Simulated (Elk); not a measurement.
# Bands of RbMnF3 in the lowest magnetic state tried

Wanted: the exchange-split electronic structure of RbMnF3.

Method: PBE with U = 4.00 eV on Mn d; all-electron APW+lo, Dirac cores, scalar-relativistic bands, in Elk 11.2.3 (patched build).

### 1. The starting structure

It takes space group Pm-3m (No. 221, cubic). The conventional cell has a = 4.232 Å, b = 4.232 Å, c = 4.232 Å, α = 90.00°, β = 90.00°, γ = 90.00°. Rb has 12 F at 2.99 Å nearest. Mn has 6 F at 2.12 Å nearest. F has 2 Mn at 2.12 Å and 4 Rb at 2.99 Å nearest. Farther neighbours and most contacts between anions are not listed.

Structure file:

```cif
data_structure
_symmetry_space_group_name_H-M 'Pm-3m'
_symmetry_Int_Tables_number 221
_cell_length_a 4.2325
_cell_length_b 4.2325
_cell_length_c 4.2325
_cell_angle_alpha 90.000
_cell_angle_beta 90.000
_cell_angle_gamma 90.000
_cell_volume 75.82
loop_
_atom_site_label
_atom_site_type_symbol
_atom_site_symmetry_multiplicity
_atom_site_Wyckoff_symbol
_atom_site_fract_x
_atom_site_fract_y
_atom_site_fract_z
_atom_site_occupancy
Rb1 Rb 1 a 0.00000 0.00000 0.00000 1
Mn1 Mn 1 b 0.50000 0.50000 0.50000 1
F1 F 3 c 0.50000 0.00000 0.50000 1
```

The cell comes from a database of computed structures and need not be the stable phase.

### 2. The magnetic state

Bands and densities of states are read from a converged potential, so the magnetic state comes first.

This is the lowest of the starts that converged (ferro +).

Moments are seeded by fields in the spheres (the last three columns under atoms), set against the wanted direction and reduced each loop.

elk.in reads:

```
tasks
  0

xctype
  20

rgkmax
  7.0

nempty
  12

swidth
  0.001837

reducebf
  0.6

epsengy
  1e-05

maxscl
  100

lmaxi
  3

lmaxo
  10

lmaxapw
  10

spinpol
  .true.

sppath
  './'

avec
  7.99821317471 0.00000000000 0.00000000000
  0.00000000000 7.99821317471 0.00000000000
  0.00000000000 0.00000000000 7.99821317471

atoms
  3
  'Rb.in'
  1
  0.0000000000 0.0000000000 0.0000000000   0.000000 0.000000 0.000000
  'Mn.in'
  1
  0.5000000000 0.5000000000 0.5000000000   0.000000 0.000000 -0.450000
  'F.in'
  3
  0.5000000000 0.0000000000 0.5000000000   0.000000 0.000000 0.000000
  0.5000000000 0.5000000000 0.0000000000   0.000000 0.000000 0.000000
  0.0000000000 0.5000000000 0.5000000000   0.000000 0.000000 0.000000

ngridk
  6 6 6

dft+u
  1 1
  2 2 0.146997 0.000000
```

Started as:

```console
OMP_NUM_THREADS=4 elk
```

Numbers of over 12 decimals in the logs are rounded to 6 here.

The program printed:

```text
┌─────────────────────────┐
│ Elk code version 11.2.3 │
└─────────────────────────┘

All units are atomic (Hartree, Bohr, etc.)

┌─────────────────────────────────────────────────┐
│ Ground-state run starting from atomic densities │
└─────────────────────────────────────────────────┘

Lattice vectors :
   7.998213175       0.000000000       0.000000000
   0.000000000       7.998213175       0.000000000
   0.000000000       0.000000000       7.998213175

Species : 1 (Rb)
 parameters loaded from : Rb.in
 name : rubidium
 nuclear charge    :   -37.00000000
 electronic charge :    37.00000000
 atomic mass :    155798.2686
 muffin-tin radius :    2.600000000
 number of radial points in muffin-tin :   1193
 inner part over the whole radius :   0.9947532429E-02
 number on inner part of muffin-tin    :    847
 approximate nuclear radius :   0.7999050501E-04
 number of mesh points to nuclear radius :    413
 atomic positions (lattice), magnetic fields (Cartesian) :
  1 :   0.00000000  0.00000000  0.00000000    0.00000000  0.00000000  0.00000000

Species : 2 (Mn)
 parameters loaded from : Mn.in
 name : manganese
 nuclear charge    :   -25.00000000
 electronic charge :    25.00000000
 atomic mass :    100145.9370
 muffin-tin radius :    2.154058139
 number of radial points in muffin-tin :    993
 inner part over the whole radius :   0.9960543179E-02
 number on inner part of muffin-tin    :    698
 approximate nuclear radius :   0.7074591925E-04
 number of mesh points to nuclear radius :    332
 atomic positions (lattice), magnetic fields (Cartesian) :
  1 :   0.50000000  0.50000000  0.50000000    0.00000000  0.00000000 -0.45000000

Species : 3 (F)
 parameters loaded from : F.in
 name : fluorine
 nuclear charge    :   -9.000000000
 electronic charge :    9.000000000
 atomic mass :    34631.97045
 muffin-tin radius :    1.795048449
 number of radial points in muffin-tin :    593
 inner part over the whole radius :   0.9785268453E-02
 number on inner part of muffin-tin    :    408
 approximate nuclear radius :   0.5278478738E-04
 number of mesh points to nuclear radius :    176
 atomic positions (lattice), magnetic fields (Cartesian) :
  1 :   0.50000000  0.00000000  0.50000000    0.00000000  0.00000000  0.00000000
  2 :   0.50000000  0.50000000  0.00000000    0.00000000  0.00000000  0.00000000
  3 :   0.00000000  0.50000000  0.50000000    0.00000000  0.00000000  0.00000000

Total number of atoms per unit cell :    5
Total muffin-tin volume :    188.1720469
 ratio of muffin-tin to unit cell volume :   0.3677699017

Spin treatment :
 spin-polarised
 global magnetic field (Cartesian) :    0.000000000       0.000000000       0.000000000
 collinear magnetisation in z-direction

Number of Bravais lattice symmetries :   48
Number of crystal symmetries         :   48
Crystal has inversion symmetry
Real symmetric eigensolver will be used

k-point grid :      6     6     6
k-point offset :    0.000000000       0.000000000       0.000000000
k-point set is reduced with full crystal symmetry group
Total number of k-points :       20

Muffin-tin radius times maximum |G+k| :    7.000000000
 using average radius
Maximum |G+k| for APW functions       :    3.451947685
Maximum (1/2)|G+k|²                   :    5.957971411
Maximum |G| for potential and density :    12.00000000
Constant for pseudocharge density :    8
 order of it for each species :   15  15  15
 order of it for pair densities of each species (exact exchange by exxq0 0: 19) :   15  11   6
Radial integration step length :    1

G-vector grid sizes :     32    32    32
Number of G-vectors :    14939

Maximum angular momentum used for
 APW functions            :   10
 outer part of muffin-tin :   10
 inner part of muffin-tin :    3

Number of empty states         :     60
Total number of valence states :    166
Total number of core states    :     44

Third-order local-orbitals added for an l without core states : T
Total number of local-orbitals :     64

Exchange-correlation functional :     20     0     0
 Perdew-Burke-Ernzerhof, Phys. Rev. Lett. 77, 3865 (1996)
 gradient requirement :    1
 generalised gradient approximation (GGA)

DFT+U calculation
 fully localised limit (FLL)
 see Phys. Rev. B 52, R5467 (1995)
 species : 2 (Mn), l = 2, U =   0.14699700, J =   0.00000000

Smearing type :    3
 Fermi-Dirac
Smearing width :   0.1837000000E-02
Effective electronic temperature (K) :    580.0787206

Mixing type :    3
 Broyden mixing, J. Phys. A: Math. Gen. 17, L317 (1984)

Kohn-Sham potential initialised from atomic data

┌──────────────────────────────┐
│ Self-consistent loop started │
└──────────────────────────────┘

┌─────────────────┐
│ Loop number : 1 │
└─────────────────┘

Energies :
 Fermi                       :     0.33673333597473E-01
 sum of occupied eigenvalues :     -2584.6180854997
 electron kinetic            :      4543.0706468473
 core electron kinetic       :      4306.5237001988
 Coulomb                     :     -8798.5409030703
 Coulomb potential           :     -6873.9813814489
 nuclear-nuclear             :     -588.07560592051
 electron-nuclear            :     -9560.7259624811
 Hartree                     :      1350.2606653313
 Madelung                    :     -5361.5502123458
 xc potential                :     -253.48410181647
 xc effective B-field        :    -0.402637
 external B-field            :      0.000000
 exchange                    :     -181.30231389981
 correlation                 :     -3.857840
 DFT+U                       :     0.310577
 electron entropic           :    -0.15288170033774E-03
 total energy                :     -4440.3199851291
 (external B-field energy excluded from total)

Density of states at Fermi energy :    10.61306228
 (states/Hartree/unit cell)

Estimated indirect band gap :   0.7421551109E-02
 from k-point 19 to k-point 1
Estimated direct band gap   :   0.2187222173E-01
 at k-point 10

Charges :
 core                        :    44.00000000
 valence                     :    45.00000000
 interstitial                :    4.126745704
 muffin-tins (core leakage)
  species : 1 (Rb)
   atom 1                    :    35.31030287     (  0.9356417744E-04)
  species : 2 (Mn)
   atom 1                    :    22.98350119     ( -0.2184221852E-06)
  species : 3 (F)
   atom 1                    :    8.859816745     ( -0.2864500113E-06)
   atom 2                    :    8.859816745     ( -0.2864500113E-06)
   atom 3                    :    8.859816745     ( -0.2864500113E-06)
 total in muffin-tins        :    84.87325430
 total calculated charge     :    88.99991311
 total charge                :    89.00000000
 error                       :   0.8689377124E-04

Moments :
 interstitial                :   0.3057544381
 muffin-tins
  species : 1 (Rb)
   atom 1                    :   0.3135220484E-02
  species : 2 (Mn)
   atom 1                    :    4.442770507
  species : 3 (F)
   atom 1                    :   0.7570070199E-01
   atom 2                    :   0.7570070199E-01
   atom 3                    :   0.7570070199E-01
 total in muffin-tins        :    4.673007833
 total moment                :    4.978762271

[... earlier loops left out ...]

┌──────────────────┐
│ Loop number : 19 │
└──────────────────┘

Energies :
 Fermi                       :     0.155846
 sum of occupied eigenvalues :     -2572.7090036369
 electron kinetic            :      4538.9392282998
 core electron kinetic       :      4305.9652581420
 Coulomb                     :     -8794.5926969574
 Coulomb potential           :     -6871.8892861461
 nuclear-nuclear             :     -588.07560592051
 electron-nuclear            :     -9554.7368415675
 Hartree                     :      1348.2197505306
 Madelung                    :     -5358.6480538843
 xc potential                :     -239.33655839695
 xc effective B-field        :    -0.422387
 external B-field            :      0.000000
 exchange                    :     -180.79454703365
 correlation                 :     -3.856335
 DFT+U                       :     0.320500
 electron entropic           :    -0.39769040467038E-11
 total energy                :     -4439.9838505838
 (external B-field energy excluded from total)

Density of states at Fermi energy :   0.5462419387E-07
 (states/Hartree/unit cell)

Estimated indirect band gap :   0.1005419708
 from k-point 19 to k-point 1
Estimated direct band gap   :   0.1821081765
 at k-point 10

Charges :
 core                        :    44.00000000
 valence                     :    45.00000000
 interstitial                :    4.442102363
 muffin-tins (core leakage)
  species : 1 (Rb)
   atom 1                    :    35.42595088     (  0.9314570639E-04)
  species : 2 (Mn)
   atom 1                    :    23.06453485     ( -0.2184207535E-06)
  species : 3 (F)
   atom 1                    :    8.689137300     ( -0.2864313249E-06)
   atom 2                    :    8.689137300     ( -0.2864313249E-06)
   atom 3                    :    8.689137300     ( -0.2864313249E-06)
 total in muffin-tins        :    84.55789764
 total calculated charge     :    88.99991259
 total charge                :    89.00000000
 error                       :   0.8740975065E-04

Moments :
 interstitial                :   0.2776826831
 muffin-tins
  species : 1 (Rb)
   atom 1                    :   0.4722504788E-03
  species : 2 (Mn)
   atom 1                    :    4.566277500
  species : 3 (F)
   atom 1                    :   0.5185574661E-01
   atom 2                    :   0.5185574661E-01
   atom 3                    :   0.5185574661E-01
 total in muffin-tins        :    4.722316990
 total moment                :    4.999999673

┌──────────────────────────────┐
│ Self-consistent loop stopped │
└──────────────────────────────┘

Wrote STATE.OUT
```

Run time: 5.3 min. Hardware: 4 threads of Arm Neoverse V1, shared host; peak memory 0.66 GiB.

Spin moment in the muffin-tin sphere by atom:

```csv
atom,spin moment in the muffin-tin sphere (μB)
Rb1,0.00
Mn2,4.57
F3,0.05
F4,0.05
F5,0.05
```

Read from the output:

| Item | Value |
| --- | --- |
| density of states at the Fermi level | 2.01e-9 states/eV/cell |
| moment between the spheres | 0.2777 μB |
| magnetization | 5 μB |
| final state | ferromagnetic |

### 3. Bands and density of states

The potential is kept. Point names follow a standard table for this cell's lattice and can differ from other conventions. The density of states is interpolated from the levels on the mesh (so its value at the Fermi level can differ from the smeared one of the ground-state run), and the bands are solved anew along a path of special points.

elk.in, as its differences from that of step 2:

```diff
@@ -1,3 +1,7 @@
 tasks
-  0
+  10
+  20
+  15
+  33
+  73
 
@@ -51,3 +55,3 @@
   1
-  0.5000000000 0.5000000000 0.5000000000   0.000000 0.000000 -0.450000
+  0.5000000000 0.5000000000 0.5000000000   0.000000 0.000000 -0.000450
   'F.in'
@@ -64 +68,22 @@
   2 2 0.146997 0.000000
+
+wplot
+  300 60 1
+  -0.35000 0.25000
+
+plot1d
+  7 84
+  0.00000000 0.00000000 0.00000000
+  0.00000000 0.50000000 0.00000000
+  0.50000000 0.50000000 0.00000000
+  0.00000000 0.00000000 0.00000000
+  0.50000000 0.50000000 0.50000000
+  0.00000000 0.50000000 0.00000000
+  0.50000000 0.50000000 0.50000000
+
+plot3d
+  0 0 0
+  1 0 0
+  0 1 0
+  0 0 1
+  22 22 22
```

Started as:

```console
OMP_NUM_THREADS=4 elk
```

The program printed:

```text
┌─────────────────────────────────┐
│ Elk code version 11.2.3 started │
└─────────────────────────────────┘

Info(readinput): the functional depends on the density's gradient
 muffin-tin radial points multiplied by    2.00000
 (not where nrmtscf is given)

┌───────────────────┐
│ Current task : 10 │
└───────────────────┘
Info(checkmt): changed muffin-tin radius of species 2 (Mn) from   2.4000 to   2.1541
Info(checkmt): changed muffin-tin radius of species 3 (F) from   2.0000 to   1.7950

Info(writedos):
 Total density of states written to TDOS.OUT

 Partial density of states written to PDOS_Sss_Aaaaa.OUT
 for all species and atoms

 Spin-quantisation axis :    0.000000000       0.000000000       1.000000000

 Eigenvalues of a random matrix symmetrised with the site
 symmetries in the Yₗₘ basis written to ELMIREP.OUT for all
 species and atoms. Degenerate eigenvalues correspond to
 irreducible representations of each site symmetry group

 Interstitial density of states written to IDOS.OUT

 Fermi energy is at zero in plots

 DOS units are states/Hartree/unit cell

┌───────────────────┐
│ Current task : 20 │
└───────────────────┘

Info(bandstr):
 Band structure plot written to BAND.OUT

 Fermi energy is at zero in plot

 Vertex location lines written to BANDLINES.OUT

┌───────────────────┐
│ Current task : 15 │
└───────────────────┘

Info(writelsj):
 muffin-tin L, S and J expectation values written to LSJ.OUT

┌───────────────────┐
│ Current task : 33 │
└───────────────────┘

Info(rhoplot): 3D density plot written to RHO3D.OUT

┌───────────────────┐
│ Current task : 73 │
└───────────────────┘

Info(vecplot):
 3D magnetisation density written to MAG3D.OUT

┌──────────────────┐
│ Elk code stopped │
└──────────────────┘
```

It took 2.2 min on 4 threads; peak memory 1.3 GiB.

The electronic bands at the labelled points (eV, zero at the Fermi level; # counts the bands kept):

```csv
point,up #10,up #13,up #14,up #15,down #10,down #11,down #12,down #13
Γ,-3.98,-3.56,-3.56,1.71,2.39,3.40,3.40,3.40
0.45 of the way,-3.97,-3.55,-2.80,2.58,3.17,3.46,3.65,3.65
X,-3.96,-3.19,-2.22,4.72,3.53,3.98,3.98,4.31
0.45 of the way,-3.55,-3.11,-1.72,4.96,3.70,3.96,4.12,4.29
M,-3.19,-2.96,-1.03,5.39,3.93,3.93,4.23,4.30
halfway,-3.52,-3.16,-2.15,3.51,3.68,3.74,3.86,4.01
Γ,-3.98,-3.56,-3.56,1.71,2.39,3.40,3.40,3.40
halfway,-3.34,-2.16,-2.16,4.05,3.90,3.90,3.91,4.68
R,-2.90,-1.02,-1.02,5.34,4.36,4.36,4.36,5.71
halfway,-3.28,-2.17,-1.49,5.15,3.89,4.09,4.18,4.88
X,-3.96,-3.19,-2.22,4.72,3.53,3.98,3.98,4.31
0.53 of the way,-3.24,-2.05,-1.43,5.19,3.93,4.10,4.20,4.94
R,-2.90,-1.02,-1.02,5.34,4.36,4.36,4.36,5.71
```

The density of states has structure finer than the step of the table below, so its rows give means over 1 eV, whole bins alone (the curve runs from -9.52 to 6.75 eV). Peaks (eV: height): up -6.7: 3.13, -5.8: 3.68, -5.0: 7.59, -3.2: 7.07; down -6.0: 8.70, -5.2: 5.39, -4.8: 8.54, 3.9: 6.67; Rb1 p up -6.4: 0.0563, -5.9: 0.116, -5.0: 0.117, 6.3: 0.0312; Rb1 p down -6.1: 0.0606, -5.4: 0.162, -4.8: 0.0954, 6.5: 0.0522; Mn2 d up -5.8: 0.708, -3.2: 5.21.

Density of states against energy, zero at the Fermi level; means over each step; 7 of 8 lines; values in states/eV/cell:

```csv
energy (eV),up,down,Rb1 p up,Rb1 p down,Mn2 d up,Mn2 d down,F3 p up
-9,0,0,0,0,0,0,0
-8,0.624,0.00752,0.00114,0,0.0732,0,0.129
-7,2.12,0.916,0.0119,0.00216,0.366,0.0118,0.449
-6,2.65,2.93,0.0675,0.0310,0.430,0.0874,0.541
-5,3.55,4.92,0.0371,0.0790,0.126,0.0294,0.948
-4,0.693,0.230,4.2e-4,2.7e-4,0.504,6.1e-5,0.0434
-3,3.21,0,0.00408,0,2.39,0,0.200
-2,0.819,0,3.7e-4,0,0.554,0,0.0694
-1,0.333,0,3.3e-5,0,0.212,0,0.0367
0,0,0,0,0,0,0,0
1,0,0,0,0,0,0,0
2,0.0282,2.1e-4,2.2e-4,0,2.4e-5,0,4.0e-4
3,0.131,0.164,0.00213,0.00108,3.7e-4,0.0603,0.00360
4,0.295,3.72,0.00744,0.00975,0.00207,2.78,0.0121
5,0.577,1.53,0.0117,0.00888,0.00501,0.985,0.0268
6,1.21,1.13,0.0168,0.0159,0.00426,0.242,0.0344
```

### 4. What came out

| Item | Value |
| --- | --- |
| state | ferromagnetic |
| largest moment | 4.57 μB |

In words: Right at the Fermi level (the table gives means over its steps) the density of states is 0 states/eV a cell for spin up and 0 for spin down: a gap in both channels. Within the window shown, the centres of the Mn2 d states of the two spins lie 7.7 eV apart, a rough measure of the splitting of the spins, to which the U adds. The state is the lowest of the starts that converged; no opposed start was among them. These are Kohn–Sham levels without spin–orbit coupling.

[Logs and program files are shortened in this print: banners, set-up blocks, solver, clock and traceback lines can be left out without a mark of their own.]

[Logs are printed without paths, hosts, clocks, repeated set-up lines and the standing remarks that a program may print on its own settings, such as how far it seeks lower states.]

[Hosts, paths, dates, database ids (printed as entryN), source tags and the programs' standing remarks are cut or masked in the printed files.]

[Where a cell is said to come from a database of computed structures, the database is the Materials Project.]
